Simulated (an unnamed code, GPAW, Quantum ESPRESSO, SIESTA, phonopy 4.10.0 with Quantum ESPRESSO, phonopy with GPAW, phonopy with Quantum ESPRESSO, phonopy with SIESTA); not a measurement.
**Li2O (Fm-3m once relaxed): phonons from several programs**

How far do programs and bases agree on the phonons of Li2O (Fm-3m once relaxed)?

Program: Quantum ESPRESSO 7.5. Level of theory: DFT LDA, scalar-relativistic, plane waves, JTH PAW pseudopotentials (first level). Results are calculated unless marked as measured.

**1. Starting point**

It takes space group R-3m (No. 166, trigonal). Conventional cell: a = 3.624 Å, b = 3.624 Å, c = 7.970 Å, α = 90.00°, β = 90.00°, γ = 120.00°. Li has 4 O at 1.99 to 2.20 Å nearest. Nearest to O lie 8 Li at 1.99 to 2.20 Å. Farther neighbours and most contacts between anions are not listed.

**2. A probe with smearing**

A cheap run with smearing and empty bands tells whether the crystal has a gap, which sets the smearing width and the k meshes later on.

This step: DFT LDA, scalar-relativistic, plane waves, PAW; PAW set soft_1 (unnamed code).

Input file input.yaml:

```yaml
crystal:
  lattice:
    - [1.812, 1.04615869, 2.65666667]
    - [-1.812, 1.04615869, 2.65666667]
    - [0.0, -2.09231738, 2.65666667]
  atoms:
    - { symbol: Li, position: [0.25, 0.25, 0.25] }
    - { symbol: Li, position: [0.75, 0.75, 0.75] }
    - { symbol: O, position: [0.0, 0.0, 0.0] }
kpoints:
  mp_grid: { grid: [6, 6, 6] }
hamiltonian:
  xc: lda
  pseudopotentials: { kind: paw, paw: { folder: soft_1 }, xc_functional: pbe }
scf:
  occupations: { method: gaussian, width: 0.1 }
output:
  forces: true
  stress: true
  eigenvalues: true
```

Launch:

```
$ dft run input.yaml --threads 8 --pin off --max-ram 17408MiB --backend cpu --events-out ev --progress --plain --runs-dir out
```

Numbers of over 12 decimals in the logs are rounded to 6 here.

Output:

```text
Engine: dft, aarch64-unknown-linux-gnu
Pseudopotentials: kind: paw
Pseudopotential: Li, paw, valence charge 3, recommended cutoff 420 eV (normal), soft_1/Li.paw
Pseudopotential: O, paw, valence charge 6, recommended cutoff 420 eV (normal), soft_1/O.paw
Functional definition: SPW92
  exchange = slater_x
  correlation = pw_c
Crystal: 3 atoms, lattice volume = 30.216 Å³
Basis set: ecut = 420 eV, 597 PW (Γ)
Bands: 10, of which v1, the nominal top of the filled ones, is band 6 counted from 1 (5 counted from 0)
Symmetry: 12 space group operations
Space group: R-3m (ITA 166), of the structure as read, at distance tolerance 3.1e-5 Å
k-points: 32 of 216
Non-local potential: Li, projectors of the file, l = 0: 3, l = 1: 2, l = 2: 1
Non-local potential: O, projectors of the file, l = 0: 2, l = 1: 2, l = 2: 1
PAW form: soft (Blöchl's): semilocal exchange-correlation on the pseudo side does not see the compensation charge
[...]
Σ components = -961.436292   (vs F -961.436292, Δ=0.00e0)
--- Forces (eV/Å), atoms counted from 1 ---
  atom   1  Li    -0.00000000     0.00000000    -0.16654081
  atom   2  Li     0.00000000    -0.00000000     0.16654081
  atom   3  O     -0.00000000     0.00000000     0.00000000
  max |Σ_I F_I| component: 1.85e-17 eV/Å
--- Stress (GPa, compression-positive) ---
      -16.501520       0.000000      -0.000000
        0.000000     -16.501520       0.000000
       -0.000000       0.000000     -11.126072
  P = ⅓ Tr σ = -14.7097 GPa (-147.097 kbar)
--- Band table (eV; the first three rows and the last of 32) ---
  k-point 0: bands = ["-41.0167", "-40.8304", "-13.5144", "1.2554", "1.2554", "1.3842", "5.0583", "11.1975", "11.1975", "13.3593"]
  k-point 1: bands = ["-41.0028", "-40.8416", "-13.4740", "0.5195", "1.1925", "1.2725", "5.7801", "11.2011", "11.5326", "13.3859"]
  k-point 2: bands = ["-40.9660", "-40.8730", "-13.3889", "-0.6047", "1.0776", "1.0855", "7.2420", "10.5086", "11.9415", "13.1376"]
  k-point 31: bands = ["-40.9153", "-40.9136", "-13.2695", "-0.9942", "0.7336", "0.7336", "9.2578", "9.4911", "11.1632", "11.1632"]
[key lines of the parts left out:]
SCF converged after 6 iterations
Free energy (F): -961.436292 eV
Fermi energy:    3.221242 eV
```

Run time: 0.61 s. Hardware: 8 threads of Arm Neoverse V2, shared host; peak memory 0.17 GiB; 1.1 s of CPU time.

Numbers from this step:

| Property | Result |
| --- | --- |
| pressure | -14.71 GPa |
| gap on the k-mesh | 3.674 eV |
| volume per atom | 10.07 Å³ |

A gap of 3.7 eV opens on this mesh, so the crystal is taken as an insulator; the start stands at -15 GPa.

**3. Relaxing the cell, Quantum ESPRESSO LDA**

A level has its own equilibrium cell, which is sought here; levels that aren't relaxed below take the first one's cell. Plane waves with JTH PAW potentials: the basis doesn't move with the atoms and converges with the cutoff.

This step: DFT LDA, scalar-relativistic, plane waves, JTH PAW pseudopotentials (Quantum ESPRESSO 7.5).

Input file relax.py:

```python
import os
import numpy as np
from ase.io import read, write
from ase.calculators.espresso import Espresso, EspressoProfile
from ase.constraints import FixSymmetry
from ase.optimize import BFGS
from ase.filters import FrechetCellFilter

def calculator(label):
    return Espresso(profile=EspressoProfile(command='mpirun -n 8 pw.x -nk 8', pseudo_dir=os.path.abspath('pseudo')), directory=label,
                    pseudopotentials={'Li': 'Li.upf', 'O': 'O.upf'}, kpts=(6, 6, 6),
                    input_data=dict(ecutwfc=68.0, ecutrho=340.0, occupations='smearing', smearing='gaussian', degauss=0.002, conv_thr=1e-10,
                                    mixing_beta=0.7, electron_maxstep=200, tprnfor=True, tstress=True))

atoms = read('POSCAR')
atoms.set_constraint(FixSymmetry(atoms, symprec=1e-3))
atoms.calc = calculator('relax')
opt = BFGS(FrechetCellFilter(atoms), trajectory='relax.traj')
if not opt.run(fmax=0.002, steps=80):
    raise RuntimeError('relaxation not converged')
print('cell', atoms.cell.cellpar().round(4), 'volume per atom', round(atoms.get_volume() / len(atoms), 4))
```

Input file POSCAR:

```
Li O 
 1.0000000000000000
     1.8120000000000001    1.0461586899999999    2.6566666699999999
    -1.8120000000000001    1.0461586899999999    2.6566666699999999
     0.0000000000000000   -2.0923173799999999    2.6566666699999999
 Li  O  
   2   1
Direct
  0.2500000000000000  0.2500000000000000  0.2500000000000000
  0.7500000000000000  0.7499999999999999  0.7499999999999999
  0.0000000000000000 -0.0000000000000000 -0.0000000000000000
```

Launch:

```
$ python relax.py
```

Output:

```text
[banners, grids, parts of the stress and lines that vanish by symmetry left out]
[clock times left out]
Step          Energy          fmax
BFGS:    0     -960.923118        1.021507
BFGS:    1     -960.958960        0.990944
BFGS:    2     -961.291811        0.477219
BFGS:    3     -961.332826        0.508146
[...]
BFGS:   13     -961.384112        0.002492
BFGS:   14     -961.384114        0.000307
cell [ 3.1881  3.1881  3.1881 60.0005 60.0005 60.0005] volume per atom 7.6375
```

Step by step:

| step | energy less that of the first step (eV) | largest force (eV/Å) | volume (Å³) |
| --- | --- | --- | --- |
| 1 | 0.0000 | 0.1514 | 30.22 |
| 2 | -0.0358 | 0.1269 | 29.83 |
| 3 | -0.3687 | 0.2508 | 25.03 |
| 4 | -0.4097 | 0.4576 | 22.61 |
| 5 | -0.4194 | 0.3638 | 22.99 |
| 6 | -0.4355 | 0.1732 | 23.24 |
| 7 | -0.4489 | 0.0400 | 23.11 |
| 8 | -0.4518 | 0.1218 | 22.87 |
| 9 | -0.4528 | 0.1267 | 22.76 |
| 10 | -0.4550 | 0.1052 | 22.59 |
| 11 | -0.4576 | 0.0570 | 22.55 |
| 12 | -0.4599 | 0.0014 | 22.67 |
| 13 | -0.4608 | 0.0099 | 22.84 |
| 14 | -0.4610 | 0.0025 | 22.91 |
| 15 | -0.4610 | 0.0003 | 22.91 |

| cell as run | before | after | change |
| --- | --- | --- | --- |
| a (Å) | 3.382 | 3.188 | -5.7 % |
| b (Å) | 3.382 | 3.188 | -5.7 % |
| c (Å) | 3.382 | 3.188 | -5.7 % |
| α (°) | 64.80 | 60.00 | -7.4 % |
| β (°) | 64.80 | 60.00 | -7.4 % |
| γ (°) | 64.80 | 60.00 | -7.4 % |
| volume (Å³/atom) | 10.07 | 7.64 | -24.2 % |

Final coordinates:

```
Li O
1.0
     1.59404    0.92032    2.60303
    -1.59404    0.92032    2.60303
     0.00000   -1.84064    2.60303
Li O
2 1
Direct
  0.25000 0.25000 0.25000
  0.75000 0.75000 0.75000
  0.00000 0.00000 0.00000
```

Numbers from this step:

```
volume per atom : 7.637 Å³
```

The symmetry went from R-3m to Fm-3m, so the modes below belong to that structure, in the cell as given. The cutoff is raised for this step, since the stress converges more slowly than the forces and a low one would shrink the cell.

**4. Forces on displaced supercells, Quantum ESPRESSO LDA (own cell)**

Moving one atom of a 2×2×2 supercell by 0.02 Å and reading all forces gives a row of force constants; symmetry keeps the number of cells small.

Input file forces.py:

```python
import os
import numpy as np
from ase.io import read, write
from ase.calculators.espresso import Espresso, EspressoProfile
from glob import glob

def calculator(label):
    return Espresso(profile=EspressoProfile(command='mpirun -n 8 pw.x', pseudo_dir=os.path.abspath('pseudo')), directory=label,
                    pseudopotentials={'Li': 'Li.upf', 'O': 'O.upf'}, kpts=(3, 3, 3),
                    input_data=dict(ecutwfc=50.0, ecutrho=250.0, occupations='smearing', smearing='gaussian', degauss=0.002, conv_thr=1e-10,
                                    mixing_beta=0.7, electron_maxstep=200, tprnfor=True, tstress=False))

forces = []
for name in sorted(glob('POSCAR-*')):
    atoms = read(name, format='vasp')
    atoms.calc = calculator(name.replace('POSCAR', 'disp'))
    forces.append(atoms.get_forces())
    print(name, 'energy', round(atoms.get_potential_energy(), 6), 'eV  largest force', round(float(abs(forces[-1]).max()), 5), 'eV/A', flush=True)
np.save('forces.npy', np.array(forces))
```

Input file POSCAR:

```
Li O 
 1.0000000000000000
     1.5940366326606474    0.9203174789647484    2.6030509208819281
    -1.5940366326606474    0.9203174789647486    2.6030509208819281
     0.0000000000000000   -1.8406349579294967    2.6030509208819281
 Li  O  
   2   1
Direct
  0.2499999999999999  0.2500000000000000  0.2500000000000000
  0.7499999999999998  0.7499999999999998  0.7500000000000002
  0.0000000000000000 -0.0000000000000000 -0.0000000000000000
```

Input file displace.py:

```python
import phonopy
from phonopy.interface.calculator import read_crystal_structure, write_supercells_with_displacements

cell, info = read_crystal_structure('POSCAR', interface_mode='vasp')
ph = phonopy.Phonopy(cell, supercell_matrix=[2, 2, 2], primitive_matrix='P')
ph.generate_displacements(distance=0.02)
write_supercells_with_displacements('vasp', ph.supercell, ph.supercells_with_displacements)
ph.save('phonopy_disp.yaml')
print(len(ph.supercells_with_displacements), 'displaced supercells of', len(ph.supercell), 'atoms')
```

Launch:

```
$ python displace.py
$ python forces.py
```

Output:

```text
POSCAR-001 energy -7690.814114 eV  largest force 0.10494 eV/A
POSCAR-002 energy -7690.81351 eV  largest force 0.15581 eV/A
```

The largest force components lie between 0.10 and 0.16 eV/Å. The forces are taken at 50 Ry, well under the cutoff of the relaxation, so they carry a larger basis error.

**5. From forces to phonons, Quantum ESPRESSO LDA (own cell)**

Forces over shifts give the constants, symmetry fills in the rest, and the drift of the forces is removed so that the acoustic modes vanish at Γ. Only wavevectors that fit the supercell are exact.

Input file phonons.py:

```python
import numpy as np
import phonopy

ph = phonopy.load('phonopy_disp.yaml', produce_fc=False, is_nac=False)
f = np.load('forces.npy')
ph.forces = f - f.mean(axis=1, keepdims=True)
ph.produce_force_constants()
ph.symmetrize_force_constants()
ph.run_mesh([2, 2, 2], is_gamma_center=True)
for q, w, x in zip(ph.mesh.qpoints, ph.mesh.weights, ph.mesh.frequencies):
    print('q', np.round(q, 4), 'weight', w, 'THz', np.round(x, 3))
ph.run_mesh([15, 15, 15], is_gamma_center=True)
ph.run_thermal_properties(temperatures=[100, 300], cutoff_frequency=0.05)
for t, F, S, C in zip(*ph.thermal_properties.thermal_properties):
    print(f'T {t:.0f} K  F {F:.3f} kJ/mol  S {S:.3f} J/K/mol  Cv {C:.3f} J/K/mol')
```

Launch:

```
$ python phonons.py
```

Output:

```text
q [0. 0. 0.] weight 1 THz [-0.     0.     0.    14.426 14.426 14.426 16.814 16.814 16.814]
q [-0.5  0.   0. ] weight 4 THz [ 8.609  8.609 13.179 14.434 14.434 15.258 15.258 17.519 17.789]
q [-0.5 -0.5  0. ] weight 3 THz [ 7.956  9.238  9.238 11.553 11.553 14.585 18.527 18.527 22.605]
T 100 K  F 24.323 kJ/mol  S 3.072 J/K/mol  Cv 9.168 J/K/mol
T 300 K  F 20.764 kJ/mol  S 34.736 J/K/mol  Cv 50.880 J/K/mol
```

Numbers from this step:

| Item | Value |
| --- | --- |
| share of modes beyond 3i cm⁻¹ on the dense interpolated mesh | 0 |
| lowest frequency on the path | 0 cm⁻¹ |
| highest optical zone-centre mode (no LO-TO term) | 560.8 cm⁻¹ |
| lowest optical zone-centre mode | 481.2 cm⁻¹ |
| lowest mode on the q mesh (acoustic ones at the zone centre apart) | 265.4 cm⁻¹ |

No LO-TO term; unit eigenvectors of the mass-weighted matrix. The modes at Γ (shares of kinetic energy by element, %):

| mode | frequency (cm⁻¹) | symmetry | Li % | O % |
| --- | --- | --- | --- | --- |
| 1 | 0.0 | T1u | 46 | 54 |
| 2 | 0.0 | T1u | 46 | 54 |
| 3 | 0.0 | T1u | 46 | 54 |
| 4 | 481.2 | T1u | 54 | 46 |
| 5 | 481.2 | T1u | 54 | 46 |
| 6 | 481.2 | T1u | 54 | 46 |
| 7 | 560.8 | T2g | 100 | 0 |
| 8 | 560.8 | T2g | 100 | 0 |
| 9 | 560.8 | T2g | 100 | 0 |

Displacements in mode 4 (481.2 cm⁻¹), the largest set to 1:
```
Li1  0.21  0.09 -1.00
Li2  0.21  0.09 -1.00
O3  -0.18 -0.07  0.87
```

Displacements in mode 7 (560.8 cm⁻¹), the largest set to 1:
```
Li1 -0.39  0.52  1.00
Li2  0.39 -0.52 -1.00
O3   0.00  0.00  0.00
```

Frequencies (cm⁻¹) at each irreducible wavevector; negative means imaginary. Frequencies by wavevector:

| q (fractions) | star | mode 1 | mode 2 | mode 3 | mode 4 | mode 5 | mode 6 | mode 7 | mode 8 | mode 9 |
| --- | --- | --- | --- | --- | --- | --- | --- | --- | --- | --- |
| 0 0 0 | 1 | 0 | 0 | 0 | 481.2 | 481.2 | 481.2 | 560.8 | 560.8 | 560.8 |
| -0.5 0 0 | 4 | 287.2 | 287.2 | 439.6 | 481.5 | 481.5 | 509 | 509 | 584.4 | 593.4 |
| -0.5 -0.5 0 | 3 | 265.4 | 308.1 | 308.1 | 385.4 | 385.4 | 486.5 | 618 | 618 | 754 |

Phonopy, no LO-TO term. The phonon branches at the labelled points (cm⁻¹):

| point | branch 1 | branch 2 | branch 3 | branch 4 | branch 5 | branch 6 | branch 7 | branch 8 | branch 9 |
| --- | --- | --- | --- | --- | --- | --- | --- | --- | --- |
| Γ | 0 | 0 | 0 | 481 | 481 | 481 | 561 | 561 | 561 |
| halfway | 177 | 177 | 369 | 440 | 456 | 456 | 592 | 592 | 620 |
| X | 265 | 308 | 308 | 385 | 385 | 486 | 618 | 618 | 754 |
| halfway | 268 | 318 | 332 | 380 | 399 | 480 | 612 | 618 | 745 |
| U | 273 | 344 | 365 | 387 | 427 | 466 | 595 | 615 | 720 |
| jump to K | 273 | 344 | 365 | 387 | 427 | 466 | 595 | 615 | 720 |
| halfway | 186 | 246 | 361 | 460 | 482 | 514 | 534 | 564 | 610 |
| Γ | 0 | 0 | 0 | 481 | 481 | 481 | 561 | 561 | 561 |
| halfway | 193 | 193 | 303 | 485 | 485 | 536 | 536 | 539 | 578 |
| L | 287 | 287 | 440 | 482 | 482 | 509 | 509 | 584 | 593 |
| halfway | 303 | 324 | 359 | 420 | 469 | 510 | 519 | 637 | 654 |
| W | 272 | 307 | 388 | 439 | 439 | 490 | 490 | 683 | 697 |
| halfway | 268 | 308 | 370 | 387 | 402 | 474 | 584 | 640 | 736 |
| X | 265 | 308 | 308 | 385 | 385 | 486 | 618 | 618 | 754 |

The phonon branches as a text plot (rows in cm⁻¹):

```
    738 |          *******                                   ****
    707 |         *       **                             ****
    675 |        *          **                         ******
    644 |       *             *                      **      **
    613 |      *************** **                  ***         **
    581 |   ****          *** ** ****    ***********         **
    550 |*** *               ** ***************             *
    518 |   **                 *****      ** ***********   *
    487 |**** *    ******    ** * *******************  *****  ***
    456 |    **** *      **********                ******* ***
    424 |        **      *** **                 **** ********
    393 |       *  ******   ** *               *    *     *******
    361 |      * *      ****    *             *      *****    *
    330 |     *   *   ****  **   *           *       ****      *
    298 |          ****       *             *    ****************
    267 |    *    ************ *  *        *   **        ********
    236 |        *            * *             *
    204 |   *   *              * * *      * **
    173 |      *                * *      * *
    141 |  *  *                  ****     *
    110 |    *                     *    **
     79 | * *                       *** *
     47 |  *                         **
     16 |**                            *
         Γ           X  U|K            Γ         L        W     X
```

The phonon density of states has structure finer than the step of the table below, so its rows give means over 20 cm⁻¹, whole bins alone (the curve runs from -10 to 785 cm⁻¹). Peaks (cm⁻¹: height): Li 275.1: 0.0176, 470.2: 0.0168, 610.2: 0.0227; O 295.1: 0.00918, 425.1: 0.0185, 465.2: 0.0250.

Phonopy on the run's constants, 21x21x21 mesh, Gaussian sigma 5.7 cm-1. Phonon density of states against wavenumber; means over each step; values in 1/cm⁻¹/cell:

| wavenumber (cm⁻¹) | Li | O |
| --- | --- | --- |
| 0 | 7.5e-6 | 7.5e-6 |
| 20 | 8.8e-6 | 1.1e-5 |
| 40 | 8.1e-5 | 9.0e-5 |
| 60 | 1.8e-4 | 2.0e-4 |
| 80 | 2.6e-4 | 3.0e-4 |
| 100 | 5.2e-4 | 5.9e-4 |
| 120 | 6.7e-4 | 7.4e-4 |
| 140 | 9.4e-4 | 0.00104 |
| 160 | 0.00138 | 0.00150 |
| 180 | 0.00175 | 0.00185 |
| 200 | 0.00227 | 0.00237 |
| 220 | 0.00318 | 0.00322 |
| 240 | 0.00420 | 0.00396 |
| 260 | 0.00797 | 0.00517 |
| 280 | 0.0147 | 0.00742 |
| 300 | 0.0108 | 0.00824 |
| 320 | 0.0112 | 0.00670 |
| 340 | 0.00628 | 0.00459 |
| 360 | 0.00625 | 0.00622 |
| 380 | 0.00684 | 0.00759 |
| 400 | 0.00726 | 0.00911 |
| 420 | 0.00976 | 0.0152 |
| 440 | 0.0115 | 0.0142 |
| 460 | 0.0155 | 0.0217 |
| 480 | 0.0151 | 0.0135 |
| 500 | 0.0132 | 0.00495 |
| 520 | 0.0146 | 0.00264 |
| 540 | 0.0147 | 0.00150 |
| 560 | 0.0158 | 0.00118 |
| 580 | 0.0180 | 0.00152 |
| 600 | 0.0219 | 0.00124 |
| 620 | 0.0199 | 6.4e-4 |
| 640 | 0.0131 | 3.7e-4 |
| 660 | 0.00976 | 2.3e-4 |
| 680 | 0.00744 | 1.4e-4 |
| 700 | 0.00608 | 7.7e-5 |
| 720 | 0.00428 | 3.2e-5 |
| 740 | 0.00239 | 7.7e-6 |
| 760 | 3.2e-4 | 0 |

The lowest mode on the 2×2×2 mesh, acoustic ones at Γ apart, lies at 265 cm⁻¹.

**6. The level's own cell, GPAW LDA**

A level has its own equilibrium cell, which is sought here; levels that aren't relaxed below take the first one's cell. Plane waves don't move with the atoms and converge with the cutoff; the PAW setups add fixed atomic parts.

This step: DFT LDA, scalar-relativistic, plane waves, GPAW PAW setups (GPAW 26.7.0).

Input file relax.py:

```python
import os
import numpy as np
from ase.io import read, write
from gpaw import GPAW, PW, FermiDirac
from ase.constraints import FixSymmetry
from ase.optimize import BFGS
from ase.filters import FrechetCellFilter

def calculator(label):
    return GPAW(mode=PW(850), xc='LDA', kpts={'size': (8, 8, 8), 'gamma': True}, occupations=FermiDirac(0.01),
                convergence={'forces': 1e-4, 'density': 1e-7}, maxiter=200, txt=label + '.txt')

atoms = read('POSCAR')
atoms.set_constraint(FixSymmetry(atoms, symprec=1e-3))
atoms.calc = calculator('relax')
opt = BFGS(FrechetCellFilter(atoms), trajectory='relax.traj')
if not opt.run(fmax=0.002, steps=80):
    raise RuntimeError('relaxation not converged')
print('cell', atoms.cell.cellpar().round(4), 'volume per atom', round(atoms.get_volume() / len(atoms), 4))
```

POSCAR is that of step 4.

Launch:

```
$ mpirun -n 8 gpaw python relax.py
```

Output:

```text
[clock times left out]
Step          Energy          fmax
BFGS:    0      -15.752558        0.161631
BFGS:    1      -15.753653        0.150242
BFGS:    2      -15.760859        0.004934
BFGS:    3      -15.760874        0.000161
cell [ 3.2242  3.2242  3.2242 60.     60.     60.    ] volume per atom 7.9
cell [ 3.2242  3.2242  3.2242 60.     60.     60.    ] volume per atom 7.9
cell [ 3.2242  3.2242  3.2242 60.     60.     60.    ] volume per atom 7.9
cell [ 3.2242  3.2242  3.2242 60.     60.     60.    ] volume per atom 7.9
cell [ 3.2242  3.2242  3.2242 60.     60.     60.    ] volume per atom 7.9
cell [ 3.2242  3.2242  3.2242 60.     60.     60.    ] volume per atom 7.9
cell [ 3.2242  3.2242  3.2242 60.     60.     60.    ] volume per atom 7.9
cell [ 3.2242  3.2242  3.2242 60.     60.     60.    ] volume per atom 7.9
```

Relaxation path:

| step | energy less that of the first step (eV) | volume (Å³) |
| --- | --- | --- |
| 1 | 0.0000 | 22.91 |
| 2 | -0.0011 | 22.97 |
| 3 | -0.0083 | 23.68 |
| 4 | -0.0083 | 23.70 |

| conventional cell, symmetrised | before | after | change |
| --- | --- | --- | --- |
| a (Å) | 4.509 | 4.560 | +1.1 % |
| b (Å) | 4.509 | 4.560 | +1.1 % |
| c (Å) | 4.509 | 4.560 | +1.1 % |
| volume (Å³/atom) | 7.64 | 7.90 | +3.4 % |

Final coordinates:

```
Li O
1.0
     1.61210    0.93075    2.63255
    -1.61210    0.93075    2.63255
     0.00000   -1.86149    2.63255
Li O
2 1
Direct
  0.25000 0.25000 0.25000
  0.75000 0.75000 0.75000
  0.00000 0.00000 0.00000
```

Numbers from this step:

```yaml
volume_per_atom: 7.900 Å³
```

Its volume is 3.4 % above that of the first level. The cutoff is raised for this step, since the stress converges more slowly than the forces and a low one would shrink the cell.

[end of part 1 of 3]

[Host names and launcher messages were left out of these logs when they were recorded.]

[Logs are printed without paths, hosts, clocks, repeated set-up lines and the standing remarks that a program may print on its own settings, such as how far it seeks lower states.]

[Hosts, paths, dates, database ids (printed as entryN), source tags and the programs' standing remarks are cut or masked in the printed files.]
